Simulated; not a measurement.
**Angle-resolved view of the (110) face of MoSi2 (12-atom slab)**

Wanted: the bands by layer, the work function or ionisation potential, and valence spectra of the (110) face of MoSi2 (12-atom slab).

Method: DFT, PBE, plane-wave PAW, default files, scalar-relativistic.

Most raw output is cut from this account.

The database entry behind the starting cell is an old determination (1927), so it need not match the best structure at ambient conditions.

## Step 1: Starting point

Symmetry: I4/mmm, No. 139, tetragonal system. The conventional cell has a = 3.200 Å, b = 3.200 Å, c = 7.861 Å, α = 90.00°, β = 90.00°, γ = 90.00°. Mo has 10 Si at 2.62 Å nearest. Nearest to Si lie 5 Si at 2.61 to 2.63 Å and 5 Mo at 2.62 Å. Farther neighbours are not listed.

## Step 2: The crystal that the slab is cut from

The crystal itself, as given and without relaxation, is the reference for what the surface changes.

The input, input.yaml:

```yaml
crystal:
  lattice:
    - [-1.6, 1.6, 3.9305]
    - [1.6, -1.6, 3.9305]
    - [1.6, 1.6, -3.9305]
  atoms:
    - { symbol: Mo, position: [0.0, 0.0, 0.0] }
    - { symbol: Si, position: [0.667, 0.667, 0.0] }
    - { symbol: Si, position: [0.333, 0.333, 0.0] }
kpoints:
  mp_grid: { grid: [18, 18, 18] }
scf:
  occupations: { method: fermi_dirac, width: 0.05 }
  n_extra_bands: 12
hamiltonian:
  xc: pbe
  pseudopotentials: { kind: paw }
output:
  forces: true
  stress: true
  dos:
    projected: true
    de: 0.05
    e_range: [-30, 12]
    nscf_kmesh: { grid: [24, 24, 24] }
```

On the command line:

```sh
dft run input.yaml --threads 8 --pin off --max-ram 24576MiB --backend cpu --events-out ev --progress --plain --runs-dir out
```

Wall time 12 s (8 threads of Arm Neoverse N1, shared host); peak memory 0.7 GiB.

Numbers from this step:

| Property | Result |
| --- | --- |
| free energy | -6229.1180 eV |
| energy at zero smearing | -6229.1170 eV |
| smearing term TS | 0.001979 eV |
| Fermi energy | 15.98 eV |
| symmetry operations | 16 |
| pressure | 2.235 GPa |
| zero of energy | Fermi level |
| share of occupied states in no projected shell | 0.0149 of the occupied states in the window |
| DOS at the Fermi level | 0.2597 states/eV/cell |

The DOS has structure finer than the step of the table below, so its rows give means over 1 eV, whole bins alone (the curve runs from -14.9 to 11.3 eV). Peaks (eV: height): total -2.1: 4.66, 2.2: 2.85, 3.5: 2.38, 11.1: 1.85; Mo 4d -2.2: 2.61, 2.2: 1.74, 3.5: 0.796; Si 3p -6.0: 0.941, -2.1: 1.75, 4.4: 0.805; Si 3s -9.0: 0.605, -8.5: 0.514, 2.4: 0.476, 3.5: 0.316; Mo 5s 3.3: 0.247, 4.2: 0.225, 8.5: 0.190, 11.1: 0.133.

* holds the states left over by the projection beside any projected weight of its own. The DOS by E, zero at the Fermi level; means over each step; values in states/eV/cell:

```csv
E (eV),total,Mo 4d,Si 3p,Si 3s,Mo 5s,Mo 5p*
-14,3.6e-4,0,6.6e-6,1.8e-4,1.7e-4,0
-13,0.162,0.00134,0.0185,0.0814,0.0593,9.7e-4
-12,0.375,0.00957,0.0894,0.194,0.0759,0.00581
-11,0.516,0.0344,0.161,0.261,0.0487,0.0108
-10,0.618,0.0780,0.202,0.295,0.0307,0.0122
-9,0.917,0.184,0.262,0.422,0.0318,0.0163
-8,0.778,0.185,0.256,0.308,0.0175,0.0123
-7,0.517,0.148,0.208,0.142,0.0130,0.00564
-6,1.08,0.262,0.696,0.0614,0.0409,0.0149
-5,0.950,0.263,0.539,0.105,0.0241,0.0180
-4,1.27,0.531,0.499,0.158,0.0557,0.0307
-3,2.27,1.28,0.742,0.149,0.0417,0.0574
-2,3.29,1.78,1.27,0.113,0.0175,0.107
-1,1.05,0.777,0.211,0.0272,0.00217,0.0320
0,0.418,0.291,0.0906,0.0242,0.00106,0.0106
1,0.947,0.510,0.265,0.126,0.00847,0.0380
2,2.28,1.29,0.521,0.337,0.0288,0.105
3,1.66,0.593,0.514,0.253,0.130,0.167
4,2.05,0.576,0.676,0.256,0.198,0.346
5,1.66,0.301,0.704,0.174,0.118,0.364
6,1.62,0.253,0.726,0.135,0.0871,0.419
7,1.58,0.181,0.728,0.0964,0.0663,0.509
8,1.37,0.113,0.582,0.0568,0.105,0.513
9,1.39,0.0954,0.484,0.0362,0.120,0.652
10,1.54,0.0695,0.364,0.0235,0.0953,0.984
```

Recipe: projected DOS times atomic cross section and asymmetry factor (unpolarised light, 60° from the beam), occupied states only, Fermi edge at 20 K, a Lorentzian width of 0.05 eV growing by 0 eV per eV of binding energy, and a resolution of 0.6 eV. Curves are cut 10 eV under the photon energy, above any shell that the free atom's threshold puts out of reach, or at the lower edge of the window: 11.2 eV at 21.2 eV, 14.9 eV at 60 eV, 14.9 eV at 1253.6 eV, 14.9 eV at 1486.7 eV and 14.9 eV at 5950 eV. Matrix elements of the solid and inelastic losses aren't modelled, nor non-dipole terms, which matter above 3 keV.

How the area divides among the shells (%):

```csv
shell,21.2 eV,60 eV,1253.6 eV,1486.7 eV,5950 eV
Mo 5s,0.0,0.5,1.3,1.6,7.3
Mo 4d,96.4,56.4,73.3,71.9,46.3
Si 3s,0.9,14.5,17.8,19.4,41.5
Si 3p,2.6,28.6,7.3,6.8,3.9
```

The DOS rests on a finite mesh, so a small value at the Fermi level is uncertain. At the Fermi level the DOS is 0.26 states/eV a cell, and on the broadened curves Mo 4d holds 67 % of the total there.

## Step 3: Relaxation

System of this step: Si2Mo. The cell holds 12 atoms: 4 Mo and 8 Si. Cell: a = 4.535 Å, b = 4.525 Å, c = 22.788 Å, α = 90.0°, β = 90.0°, γ = 119.9°. It derives from Si2Mo. How the cell was made: stoichiometric; both faces alike. Regions: L1, 3 atoms (2 Si and 1 Mo); L2, 3 atoms (1 Mo and 2 Si); L3, 3 atoms (1 Mo and 2 Si); rest, 3 atoms (1 Mo and 2 Si). Vacuum lies along c.

Levels and vacuum steps follow bond lengths, so the atoms are relaxed first. 6 atoms are held to stand for the bulk.

The input, input.yaml:

```yaml
crystal:
  lattice:
    - [4.5352872291, 0.0, 0.0]
    - [-2.2578503814, 3.9220035256, 0.0]
    - [0.0, 0.0, 22.7882250994]
  atoms:
    - { symbol: Mo, position: [1.0, 1.0, 0.648941505] }
    - { symbol: Si, position: [0.334, 0.667, 0.648941505] }
    - { symbol: Si, position: [0.666, 0.333, 0.648941505] }
    - { symbol: Mo, position: [1.0, 0.5, 0.549647168] }
    - { symbol: Si, position: [0.334, 0.167, 0.549647168] }
    - { symbol: Si, position: [0.666, 0.833, 0.549647168] }
    - { symbol: Mo, position: [1.0, 1.0, 0.450352832] }
    - { symbol: Si, position: [0.334, 0.667, 0.450352832] }
    - { symbol: Si, position: [0.666, 0.333, 0.450352832] }
    - { symbol: Mo, position: [1.0, 0.5, 0.351058495] }
    - { symbol: Si, position: [0.334, 0.167, 0.351058495] }
    - { symbol: Si, position: [0.666, 0.833, 0.351058495] }
kpoints:
  mp_grid: { grid: [8, 8, 1] }
scf:
  occupations: { method: fermi_dirac, width: 0.05 }
  n_extra_bands: 11
hamiltonian:
  xc: pbe
  pseudopotentials: { kind: paw }
output:
  forces: true
  write_potential: true
  volumetric_format: []
relax:
  f_tol: 0.03
  max_steps: 45
  constraints: [{ sites: [3, 4, 5, 6, 7, 8] }]
```

Wall time 34 s (8 threads); peak memory 1.5 GiB.

The steps of the relaxation:

```csv
step,energy less that of the first step (eV),largest force component (eV/Å)
1,0.0000,1.2772
2,-0.0401,1.2164
3,-0.1358,0.1994
4,-0.1409,0.0306
5,-0.1412,0.0026
```

The run keeps the 8 symmetry operations that it works with, so distortions that break them were not tested.

The atoms that moved most (Å):

```csv
atom,dx,dy,dz,length
Mo1,0.000,0.000,-0.090,0.090
Mo10,0.000,0.000,0.090,0.090
Si2,-0.029,-0.017,0.014,0.036
Si3,0.029,0.017,0.014,0.036
Si12,0.029,0.017,-0.014,0.036
Si11,-0.029,-0.017,-0.014,0.036
```

This step gave:

| Property | Result |
| --- | --- |
| free energy | -24911.7095 eV |
| energy at zero smearing | -24911.6897 eV |
| smearing term TS | 0.03965 eV |
| Fermi energy | 3.766 eV |
| symmetry operations | 8 |
| work function, upper face | 4.203 eV |
| work function, lower face | 4.203 eV |

The relaxation ends 12 meV an atom lower, with a largest force component of 0.0026 eV/Å on the free atoms.

## Step 4: Layer-resolved bands, DOS and potential

This is the main run. States are solved along the surface zone's path and weighed by where they lie along the normal, since photoemission sees the top layers.

The input, input.yaml:

```yaml
crystal:
  lattice:
    - [4.5352872291, 0.0, 0.0]
    - [-2.2578503814, 3.9220035256, 0.0]
    - [0.0, 0.0, 22.7882250994]
  atoms:
    - { symbol: Mo, position: [1.0, 1.0, 0.6450099879] }
    - { symbol: Si, position: [0.3255074365, 0.6627537183, 0.6495640494] }
    - { symbol: Si, position: [0.6744925635, 0.3372462817, 0.6495640494] }
    - { symbol: Mo, position: [1.0, 0.5, 0.549647168] }
    - { symbol: Si, position: [0.334, 0.167, 0.549647168] }
    - { symbol: Si, position: [0.666, 0.833, 0.549647168] }
    - { symbol: Mo, position: [1.0, 1.0, 0.450352832] }
    - { symbol: Si, position: [0.334, 0.667, 0.450352832] }
    - { symbol: Si, position: [0.666, 0.333, 0.450352832] }
    - { symbol: Mo, position: [1.0, 0.5, 0.3549900121] }
    - { symbol: Si, position: [0.3255074365, 0.1627537183, 0.3504359506] }
    - { symbol: Si, position: [0.6744925635, 0.8372462817, 0.3504359506] }
kpoints:
  mp_grid: { grid: [10, 10, 1] }
scf:
  occupations: { method: fermi_dirac, width: 0.05 }
  n_extra_bands: 11
hamiltonian:
  xc: pbe
  pseudopotentials: { kind: paw }
output:
  forces: true
  write_potential: true
  volumetric_format: []
  dos:
    projected: true
    de: 0.05
    e_range: [-30, 12]
    method: { smearing: { sigma: 0.15, scheme: gaussian } }
  eigenstates:
    kpoints:
      - [0.5, 0.0, 0.0]
      - [0.4375, 0.0, 0.0]
      - [0.375, 0.0, 0.0]
      - [0.3125, 0.0, 0.0]
      - [0.25, 0.0, 0.0]
      - [0.1875, 0.0, 0.0]
      # [... 22 more points ...]
      - [0.07142857, 0.07142857, 0.0]
      - [0.03571429, 0.03571429, 0.0]
    e_range: [-8.0, 4.0]
    unfold:
      supercell_matrix: [[1, 0, 0], [0, 1, 0], [0, 0, 1]]
      layers:
        axis: 3
        edges: [0.178661, 0.424345, 0.573809, 0.573909, 0.825093]
```

Run time: 27 s. Hardware: 8 threads; peak memory 1.7 GiB.

Numbers from this step:

```
free energy                                    : -24911.7061 eV
energy at zero smearing                        : -24911.6846 eV
smearing term TS                               : 0.04287 eV
Fermi energy                                   : 3.779 eV
share of occupied states in no projected shell : 0.0155 of the occupied states in the window
DOS at the Fermi level                         : 5.216 states/eV/cell
work function, upper face                      : 4.190 eV
work function, lower face                      : 4.190 eV
```

A(k,E), total over k along the path and E. Zero: Fermi level.

Ten even steps from '0' (0.12 eV⁻¹) to '9' (7.19 eV⁻¹), each cell a mean:
```
522553135445666555655531255456
565321003345565344564210023355
454210000244332222521100002343
345210100231112334343001001311
344435753323333443223357533233
321489898431001122333898985310
655652125522222333457621246222
677532223343233434455322233443
554212222565345556642222224754
779765566878998999888655668779
777997777766778876578977778667
335876566565454566766655665654
223343334446764322345643344467
344244353455554100211243443555
431135544444344222123455544443
333223542245642322232135422356
332224644321022111333346443210
012124542000002333310145520000
000255323100000242000243232000
112231111220001111001420212210
001310011112221000123200021122
002200001112111000143000011021
```
Columns: k along the path (Å⁻¹) from 0 to 3.79 (not evenly spaced); rows upwards: E (eV) from -7.7 to 2.86.

A(k,E), top over k along the path and E. Zero: Fermi level.

Ten even steps from '_' (0.03 eV⁻¹) to '@' (3.03 eV⁻¹), each cell a mean:
```
==::..--::..__..--::::============--++----::..__..::--::--==
--++--....______....::========::--::----::________....::--==
--==--____________..----::::......::--::____________..::--::
::::==..____..____..::......::::::--::--::____..____..::....
::::--==--++##++----::--------====--::..--::==##++----::----
......--%%@@%%@@%%==--..______....::------%%@@%%@@%%++--..__
====++##++::..::++++::........::::::--++##**::..::==**::....
++****++--::::::----==::::::::------======--::::::----==--::
====--............==++==----========++--::..........--++++--
++++++++==--==========**%%%%##**####****++--==--========++##
**++++++**++====++++==------======----==++**++====++++==----
..::==**++----========------::------========------======----
::::::::::::::::::::--++++++--::::..::--------::::::::--==++
::--::::::------::----====----..____........------::::--====
::......::--++--------::::----::::::....----==++==------::::
::::::::..::==--::::::--==::::::::::::::....::----::::::--==
::::....::--==--::::..____..........::::::::--==--::::..____
________..------..__________..::::::::____..::----..________
______..--::....::..__________..--..______::::....::..______
......::::____....::..________..__..____..::..____......____
____..::________..__........________....::..______..__......
____::..__________..__..__..________..--..__________..__....
```
Columns: k along the path (Å⁻¹) from 0 to 3.79 (not evenly spaced); rows upwards: E (eV) from -7.7 to 2.86.

A(k,E), middle over k along the path and E. Zero: Fermi level.

Ten even steps from '0' (0.05 eV⁻¹) to '9' (3.40 eV⁻¹), each cell a mean:
```
312553146545555433445631365455
444431013434555333355210034335
334310001233222222411200002333
344210000110001223332000000110
243222211101111121111122211011
321123332110000112111233321100
531110011111222233321100011112
442111111123222222232111111232
343111211342222334432112112532
579755556865555677777555568755
457987667767889876568876677678
333876655444444678766556655444
113332225434443211345632245344
344233243343333000111232343433
531123332233333111112233322333
222113321245641111121123311356
321112534321022111233325333210
112213541000001323310135420000
000246433100000242000144332000
111132121120001111000331211210
000320011012321000112300120112
001200002002111000034000011011
```
Columns: k along the path (Å⁻¹) from 0 to 3.79 (not evenly spaced); rows upwards: E (eV) from -7.7 to 2.86.

Peaks of A(k,E) at the labelled points: for each region the eleven nearest the zero at most, each over 6 % of that point's highest, and the highest may be left out; weight and spread sum the levels within three half widths or 0.3 eV, so near peaks share levels. Peaks of the spectral function, the first 40 of 150 rows:

```csv
point,weight on,E (eV),A (1/eV),weight near the peak,rms spread of levels (eV)
"(½,0)",total,-2.64,3.107,1,0
"(½,0)",total,-2,9.184,6,0.15
"(½,0)",total,-1.2,4.445,3,0.231
"(½,0)",total,-0.52,7.453,5,0.161
"(½,0)",total,-0.24,5.836,5,0.161
"(½,0)",total,0.24,3.179,2,0.217
"(½,0)",total,0.8,2.984,2,0.207
"(½,0)",total,1.22,3.24,3,0.304
"(½,0)",total,1.58,3.761,3,0.22
"(½,0)",total,1.72,3.723,2,0.102
"(½,0)",total,2.46,4.915,4,0.242
"(½,0)",top,-2.62,0.674,0.154,0
"(½,0)",top,-2,3.352,2.05,0.136
"(½,0)",top,-1.14,1.556,0.723,0.081
"(½,0)",top,-0.54,2.489,1.546,0.161
"(½,0)",top,-0.24,1.601,1.546,0.161
"(½,0)",top,0.24,0.745,0.506,0.212
"(½,0)",top,0.8,0.918,0.599,0.206
"(½,0)",top,1.22,0.945,0.9,0.309
"(½,0)",top,1.72,1.219,0.651,0.102
"(½,0)",top,2.5,1.683,1.23,0.225
"(½,0)",middle,-2,2.507,1.922,0.17
"(½,0)",middle,-1.78,2.323,1.922,0.17
"(½,0)",middle,-1.24,1.402,1.081,0.234
"(½,0)",middle,-0.5,2.563,1.929,0.154
"(½,0)",middle,-0.22,2.67,1.929,0.154
"(½,0)",middle,0.26,1.708,1,0.212
"(½,0)",middle,0.8,1.157,0.81,0.206
"(½,0)",middle,1.22,1.363,1.21,0.296
"(½,0)",middle,1.56,1.433,1.145,0.218
"(½,0)",middle,2.2,1.587,1.387,0.269
"(½,0)",middle,2.42,1.679,1.558,0.267
Γ,total,-4.7,5.553,3,0.129
Γ,total,-3.96,6.676,3,0.033
Γ,total,-3.34,3.033,1,0
Γ,total,-2.64,4.565,3,0.161
Γ,total,-2.16,6.055,5,0.231
Γ,total,-1.82,5.499,5,0.27
Γ,total,-1.46,3.329,3,0.177
Γ,total,-0.86,2.704,1,0
```

The DOS has structure finer than the step of the table below, so its rows give means over 0.5 eV, whole bins alone (the curve runs from -14.6 to 2.58 eV). Peaks (eV: height): total -8.72: 4.49, -1.73: 15.2, -0.53: 8.15, 2.38: 9.62; Mo 4d -1.73: 8.12, -0.53: 5.80, 2.38: 5.38; Si 3p -8.12: 1.21, -5.12: 3.75, -1.82: 6.03, 2.38: 2.61; Si 3s -11.03: 1.20, -8.72: 2.32, -8.12: 2.01, -7.12: 1.10; Mo 5s -12.43: 0.304, -11.53: 0.422, -10.93: 0.313, 0.78: 0.332.

* holds the states left over by the projection beside any projected weight of its own. The DOS by E, zero at the Fermi level; means over each step; values in states/eV/cell:

```csv
E (eV),total,Mo 4d,Si 3p,Si 3s,Mo 5s,Mo 5p*
-13.5,0,0,0,0,0,0
-13.0,0.0839,6.0e-4,0.00578,0.0420,0.0352,3.1e-4
-12.5,0.656,0.00525,0.0684,0.331,0.247,0.00382
-12.0,0.776,0.0104,0.135,0.399,0.223,0.00847
-11.5,1.47,0.0373,0.313,0.769,0.328,0.0217
-11.0,1.84,0.0706,0.484,0.986,0.269,0.0347
-10.5,1.71,0.104,0.499,0.896,0.177,0.0337
-10.0,2.41,0.213,0.690,1.27,0.188,0.0469
-9.5,2.41,0.266,0.706,1.25,0.139,0.0463
-9.0,3.66,0.627,0.917,1.91,0.139,0.0638
-8.5,3.73,0.734,1.03,1.79,0.126,0.0612
-8.0,3.74,0.735,1.12,1.72,0.0991,0.0671
-7.5,2.50,0.596,0.802,1.01,0.0478,0.0369
-7.0,2.61,0.667,0.858,1.00,0.0454,0.0340
-6.5,2.20,0.565,0.697,0.878,0.0322,0.0276
-6.0,2.23,0.624,1.05,0.456,0.0823,0.0248
-5.5,3.66,0.858,2.27,0.322,0.164,0.0540
-5.0,4.89,1.23,3.08,0.335,0.158,0.0822
-4.5,4.74,1.31,2.76,0.443,0.141,0.0888
-4.0,4.78,1.46,2.57,0.511,0.131,0.102
-3.5,4.79,1.78,2.23,0.497,0.164,0.116
-3.0,7.23,3.54,2.74,0.565,0.202,0.180
-2.5,10.1,5.81,3.43,0.418,0.149,0.249
-2.0,13.5,7.33,5.24,0.485,0.118,0.375
-1.5,10.2,5.74,3.71,0.342,0.0734,0.315
-1.0,5.75,3.82,1.53,0.185,0.0421,0.169
-0.5,7.30,5.14,1.71,0.150,0.0746,0.232
0.0,5.62,3.39,1.55,0.300,0.154,0.221
0.5,6.13,3.23,1.73,0.602,0.288,0.287
1.0,3.82,1.81,1.07,0.631,0.142,0.176
1.5,4.45,2.06,1.43,0.695,0.0779,0.188
2.0,5.18,2.76,1.48,0.634,0.0776,0.229
```

This run's widths, added to any smearing of the DOS itself: Gaussian 0.2 eV, Lorentzian 0.2 eV plus 0.08 an eV of depth. Intensity against binding energy, zero at the Fermi level; values in % of the maximum within 13 eV:

```csv
binding energy (eV),21.2 eV,40.8 eV,60 eV,1486.7 eV,5414.7 eV
-1.0,2.78,2.92,2.91,2.87,3.19
-0.5,5.56,5.88,5.66,5.53,5.84
0.0,34.3,36.9,34.2,32.8,32.8
0.5,74.1,79.6,71.5,69.5,65.5
1.0,63.8,68.1,62.6,61.0,59.0
1.5,84.2,87.0,85.1,82.6,81.4
2.0,96.7,94.3,94.8,97.3,97.8
2.5,77.5,73.3,74.0,79.4,83.1
3.0,52.0,50.3,54.3,56.4,66.3
3.5,32.2,32.6,39.4,37.6,49.2
4.0,25.4,27.2,36.0,31.0,42.6
4.5,22.0,24.1,33.6,27.5,38.8
5.0,19.2,20.7,29.9,24.8,35.6
5.5,15.1,16.3,24.0,20.9,32.7
6.0,11.8,13.0,19.1,18.4,32.9
6.5,11.0,12.7,19.0,19.8,39.5
7.0,11.0,13.0,19.9,21.4,44.8
7.5,10.8,13.0,20.7,22.9,50.2
8.0,11.2,13.9,23.4,26.4,60.7
8.5,10.8,13.5,23.5,27.4,65.2
9.0,9.14,11.8,21.3,25.3,62.6
9.5,6.50,8.97,17.4,20.5,53.2
10.0,4.81,7.08,14.6,17.4,47.0
10.5,3.43,5.41,11.7,14.4,40.9
11.0,2.31,4.21,9.56,12.3,36.6
11.5,-,3.17,7.37,9.91,30.7
12.0,-,2.22,5.16,7.28,23.2
12.5,-,1.55,3.53,5.13,16.6
13.0,-,1.04,2.26,3.20,10.1
13.5,-,0.729,1.48,1.99,5.94
14.0,-,0.557,1.07,1.38,3.93
14.5,-,0.452,0.835,1.05,2.87
```

(Continued in part 2 of 2.)

[Logs are printed without paths, hosts, clocks, repeated set-up lines and the standing remarks that a program may print on its own settings, such as how far it seeks lower states.]

[Hosts, paths, dates, database ids (printed as entryN), source tags and the programs' standing remarks are cut or masked in the printed files.]

[Maps of the electrostatic potential energy from the program leave out the sawtooth potential of an applied field or a dipole correction, so their vacuum need not be flat; work functions include it.]
